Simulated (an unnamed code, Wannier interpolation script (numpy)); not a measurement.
# SnSb: Hall response under strain

Aim: follow the Hall conductivities of SnSb as the cell is strained.

Calculated with the unnamed code; PBE, plane waves, spinors with spin–orbit coupling; Wannier interpolation.

Most raw output is cut from this account.

## 1. The starting structure

The structure is tetragonal, space group P4/mmm (No. 123). Conventional cell: a = 3.100 Å, b = 3.100 Å, c = 6.062 Å, α = 90.00°, β = 90.00°, γ = 90.00°. Sn has 2 Sb at 3.03 Å and 4 Sn at 3.10 Å nearest. Nearest to Sb lie 2 Sn at 3.03 Å and 4 Sb at 3.10 Å. Farther neighbours are not listed.

The cell is taken from the Materials Project. The cell comes from a database of computed structures and need not be a phase that has been made.

## 2. Self-consistent run, the unnamed code

A spin Hall current needs spin–orbit coupling here, so the states are spinors from the start. The run fixes the density and the energy scale for the windows of the Wannier step. A path through the zone is solved too, as a test for the model.

input.yaml

```yaml
crystal:
  lattice:
    - [3.09984644, 0.0, 0.0]
    - [0.0, 3.09984644, 0.0]
    - [0.0, 0.0, 6.06215699]
  atoms:
    - { symbol: Sn, position: [0.0, 0.0, 0.0] }
    - { symbol: Sb, position: [0.0, 0.0, 0.5] }
kpoints:
  mp_grid: { grid: [7, 7, 4] }
  band_path:
    path:
      - [0.0, 0.0, 0.0]
      - [0.0, 0.5, 0.0]
      - [0.5, 0.5, 0.0]
      - [0.0, 0.0, 0.0]
      - [0.0, 0.0, 0.5]
      - [0.0, 0.5, 0.5]
    npoints: 15
scf:
  occupations: { method: fermi_dirac, width: 0.05 }
  n_extra_bands: 9
  max_iter: 120
hamiltonian:
  xc: pbe
magnetization:
  noncollinear: true
  spin_orbit: true
output:
  write_bands: true
  eigenvalues: true
checkpoint:
  write: ck
```

Launch:

```console
dft run input.yaml --threads 4 --pin off --max-ram 9216MiB --backend cpu --events-out ev --progress --plain --runs-dir out
```

Wall time 5.2 s (4 threads of Intel Xeon Platinum 8488C (Sapphire Rapids), shared host); peak memory 0.65 GiB.

Read from the output:

- Fermi energy: 9.965 eV

The run, held to time reversal, converged; its Fermi energy lies at 9.96 eV on this program's zero.

## 3. Overlaps and projections

The dense sums are done on a tight-binding model made from this coarse mesh. The frozen window covers the Fermi energy, where the model has to be best; the outer window reaches high to give the trial orbitals states to project on.

Trial orbitals: Sn 5s, Sn 5p, Sb 5s and Sb 5p (16 spinor functions). The windows are counted from the Fermi energy of the run before: outer to 12.3 eV above it, frozen to 1.5 eV.

input.yaml, the sections that differ from step 2:

```yaml
kpoints:
  mp_grid: { grid: [7, 7, 4] }
checkpoint:
  read: ck
output:
  wannier:
    kmesh: [5, 5, 3]
    projections:
      - { species: Sn, l: s, shell: 5 }
      - { species: Sn, l: p, shell: 5 }
      - { species: Sb, l: s, shell: 5 }
      - { species: Sb, l: p, shell: 5 }
    seedname: w
    disentanglement: { window: [-2.03, 22.28], frozen_window: [-2.03, 11.47] }
# crystal, scf, hamiltonian, magnetization: as in step 2
```

Wall time 8.1 s (4 threads); peak memory 0.69 GiB; 28 s of CPU time.

The run warns that some states missed the solver's threshold; the test on the path below shows whether that reached the model.

The run wrote the overlaps, projections and energies for the next step.

## 4. Interpolation on dense meshes

Now the model is summed over the zone. Several meshes show the convergence; the finer ones use the symmetry of the state to skip equivalent points.

A script picks the subspace from the projections, lowers the spread by a short descent, and takes spin and orbital operators from the orthonormalised projections. Pairs of states closer than 0.02 eV are damped in the spin and orbital sums (the key broadening serves the optics alone). Meshes are rounded to multiples of the Wannier mesh, and the results are averaged over the point group, which imposes its zeros and equalities. The tops of the windows are set anew from the energies on the Wannier mesh. 

berry.in

```
seed = w
model = projections
fermi_energy = 9.96489
temperature = 300
threads = 4
electrons = 9
meshes = 30 30 18  65 65 39  95 95 57
reduce_mesh = true
outer_window = -2.03 20.93
frozen_window = -2.03 12.90
subspace_iterations = 15
spread_steps = 150
start = atomic
broadening = 0.1
bands_file = bands.tsv
path = 0 0 0  0 0.5 0  0.5 0.5 0  0 0 0  0 0 0.5  0 0.5 0.5
check_window = 1.5
```

Launch:

```console
python berry.py berry.in
```

The job ended after 11 s (4 threads; peak memory 0.14 GiB; 39 s of CPU time).

The model misses the run's bands near the Fermi energy by more than 50 meV r.m.s. or 400 meV, so its sums are not taken as properties.

Read from the output:

| Property | Result |
| --- | --- |
| least singular value of the projections | 0.3838 |
| miss along the path near the Fermi energy, r.m.s. | 0.1593 eV |
| miss along the path near the Fermi energy, largest | 0.3491 eV |

## 5. SCF on spinors, the unnamed code

The cell is changed (volume strain -0.060, counted from the unstrained cell), and the chain is run anew.

The cell differs from the one that the last finished run ended in (a 3.100 → 3.037 Å, b 3.100 → 3.037 Å, c 6.062 → 5.938 Å).

input.yaml, the sections that differ from step 3:

```yaml
crystal:
  lattice:
    - [3.03656651, 0.0, 0.0]
    - [0.0, 3.03656651, 0.0]
    - [0.0, 0.0, 5.93840478]
  atoms:
    - { symbol: Sn, position: [0.0, 0.0, 0.0] }
    - { symbol: Sb, position: [0.0, 0.0, 0.5] }
kpoints:
  mp_grid: { grid: [7, 7, 4] }
  band_path:
    path:
      - [0.0, 0.0, 0.0]
      - [0.0, 0.5, 0.0]
      - [0.5, 0.5, 0.0]
      - [0.0, 0.0, 0.0]
      - [0.0, 0.0, 0.5]
      - [0.0, 0.5, 0.5]
    npoints: 15
output:
  write_bands: true
  eigenvalues: true
checkpoint:
  write: ck
# scf, hamiltonian, magnetization: as in step 3
```

Launch:

```console
dft run input.yaml --threads 4 --pin off --max-ram 9216MiB --backend cpu --events-out ev --progress --plain --runs-dir out
```

Elapsed: 4.7 s, on 4 threads; peak memory 0.64 GiB; 17 s of CPU time.

This step gave:

```yaml
fermi_energy: 10.93 eV
```

The run, held to time reversal, converged; its Fermi energy lies at 10.93 eV on this program's zero.

## 6. The Wannier set

The Wannier step is made anew for this run.

Trial orbitals: Sn 5s, Sn 5p, Sb 5s and Sb 5p (16 spinor functions). The windows are counted from the Fermi energy of the run before: outer to 12.7 eV above it, frozen to 1.6 eV.

input.yaml, the sections that differ from step 5:

```yaml
kpoints:
  mp_grid: { grid: [7, 7, 4] }
checkpoint:
  read: ck
output:
  wannier:
    kmesh: [5, 5, 3]
    projections:
      - { species: Sn, l: s, shell: 5 }
      - { species: Sn, l: p, shell: 5 }
      - { species: Sb, l: s, shell: 5 }
      - { species: Sb, l: p, shell: 5 }
    seedname: w
    disentanglement:
      window: [-1.55, 23.61]
      frozen_window: [-1.55, 12.57]
      conv_tol: 1.0e-07
      mix: 0.5
    minimise: true
    conv_tol: 1.0e-05
    max_iter: 1500
    write_tb: true
# crystal, scf, hamiltonian, magnetization: as in step 5
```

Elapsed: 8.4 s, on 4 threads; peak memory 0.68 GiB; 28 s of CPU time.

This step gave:

| Item | Value |
| --- | --- |
| gauge-invariant spread | 25.13 Å² |
| total spread | 31.36 Å² |
| line searches of the spread | 41 |
| subspace iterations | 35 |
| mean miss of frozen states between mesh points | 0.009045 eV |

The run warns that some states missed the solver's threshold; the test on the path below shows whether that reached the model.

## 7. Berry-phase sums

The script again builds its own model from the overlaps and sums it.

berry.in

```
seed = w
model = projections
fermi_energy = 10.92947
temperature = 300
threads = 4
electrons = 9
meshes = 30 30 18  65 65 39  100 100 60
reduce_mesh = true
outer_window = -1.55 22.02
frozen_window = -1.55 13.93
subspace_iterations = 15
spread_steps = 150
start = atomic
broadening = 0.2
bands_file = bands.tsv
path = 0 0 0  0 0.5 0  0.5 0.5 0  0 0 0  0 0 0.5  0 0.5 0.5
check_window = 1.5
```

Launch:

```console
python berry.py berry.in
```

Elapsed: 14 s, on 4 threads; peak memory 0.14 GiB.

The model misses the run's bands near the Fermi energy by more than 50 meV r.m.s. or 400 meV, so its sums are not taken as properties.

Numbers from this step:

```yaml
least_singular_value_of_the_projections: 0.01168
miss_along_the_path_near_the_fermi_energy_r_m_s: 0.2339 eV
miss_along_the_path_near_the_fermi_energy_largest: 0.8832 eV
```

## 8. Self-consistent run, the unnamed code

The cell is changed (axial strain +0.040, counted from the unstrained cell), and the chain is run anew.

The cell differs from the one that the last finished run ended in (c 5.938 → 6.305 Å; other edges change by under 0.2 %).

input.yaml, the sections that differ from step 6:

```yaml
crystal:
  lattice:
    - [3.03964952, 0.0, 0.0]
    - [0.0, 3.03964952, 0.0]
    - [0.0, 0.0, 6.30464327]
  atoms:
    - { symbol: Sn, position: [0.0, 0.0, 0.0] }
    - { symbol: Sb, position: [0.0, 0.0, 0.5] }
kpoints:
  mp_grid: { grid: [7, 7, 4] }
  band_path:
    path:
      - [0.0, 0.0, 0.0]
      - [0.0, 0.5, 0.0]
      - [0.5, 0.5, 0.0]
      - [0.0, 0.0, 0.0]
      - [0.0, 0.0, 0.5]
      - [0.0, 0.5, 0.5]
    npoints: 15
output:
  write_bands: true
  eigenvalues: true
checkpoint:
  write: ck
# scf, hamiltonian, magnetization: as in step 6
```

Launch:

```console
dft run input.yaml --threads 4 --pin off --max-ram 9216MiB --backend cpu --events-out ev --progress --plain --runs-dir out
```

It took 5.1 s on 4 threads; peak memory 0.65 GiB.

Numbers from this step:

```yaml
fermi_energy: 10.11 eV
```

The run, held to time reversal, converged; its Fermi energy lies at 10.11 eV on this program's zero.

## 9. The Wannier set

Trial orbitals: Sn 5s, Sn 5p, Sb 5s and Sb 5p (16 spinor functions). The windows are counted from the Fermi energy of the run before: outer to 12.6 eV above it, frozen to 1.3 eV.

input.yaml, the sections that differ from step 8:

```yaml
kpoints:
  mp_grid: { grid: [7, 7, 4] }
checkpoint:
  read: ck
output:
  wannier:
    kmesh: [5, 5, 3]
    projections:
      - { species: Sn, l: s, shell: 5 }
      - { species: Sn, l: p, shell: 5 }
      - { species: Sb, l: s, shell: 5 }
      - { species: Sb, l: p, shell: 5 }
    seedname: w
    disentanglement: { window: [-2.11, 22.71], frozen_window: [-2.11, 11.44] }
# crystal, scf, hamiltonian, magnetization: as in step 8
```

Wall time 8.2 s (4 threads); peak memory 0.69 GiB.

The run warns that some states missed the solver's threshold; the test on the path below shows whether that reached the model.

The run wrote the overlaps, projections and energies for the next step.

## 10. Interpolation on dense meshes

berry.in

```
seed = w
model = projections
fermi_energy = 10.11044
temperature = 300
threads = 4
electrons = 9
meshes = 30 30 18  65 65 39  95 95 57
reduce_mesh = true
outer_window = -2.11 20.78
frozen_window = -2.11 13.10
subspace_iterations = 15
spread_steps = 150
start = atomic
broadening = 0.2
bands_file = bands.tsv
path = 0 0 0  0 0.5 0  0.5 0.5 0  0 0 0  0 0 0.5  0 0.5 0.5
check_window = 1.5
```

Launch:

```console
python berry.py berry.in
```

Wall time 11 s (4 threads); peak memory 0.14 GiB.

The model misses the run's bands near the Fermi energy by more than 50 meV r.m.s. or 400 meV, so its sums are not taken as properties.

This step gave:

```yaml
least_singular_value_of_the_projections: 0.3638
miss_along_the_path_near_the_fermi_energy_r_m_s: 0.1512 eV
miss_along_the_path_near_the_fermi_energy_largest: 0.3555 eV
```

## 11. Outcome

- comparison: none obtained

What this shows: Fewer than two runs gave values that stand (unstrained: the model missed its limits, volume strain -0.060: the model missed its limits and axial strain +0.040: the model missed its limits), so the series gives no comparison.

[Logs and program files are shortened in this print: banners, set-up blocks, solver, clock and traceback lines can be left out without a mark of their own.]

[Logs are printed without paths, hosts, clocks, repeated set-up lines and the standing remarks that a program may print on its own settings, such as how far it seeks lower states.]

[Hosts, paths, dates, database ids (printed as entryN), source tags and the programs' standing remarks are cut or masked in the printed files.]

[Where a cell is said to come from a database of computed structures, the database is the Materials Project.]

[Lattice constants of own cells that a recipe calls measured were typed without a cited source.]
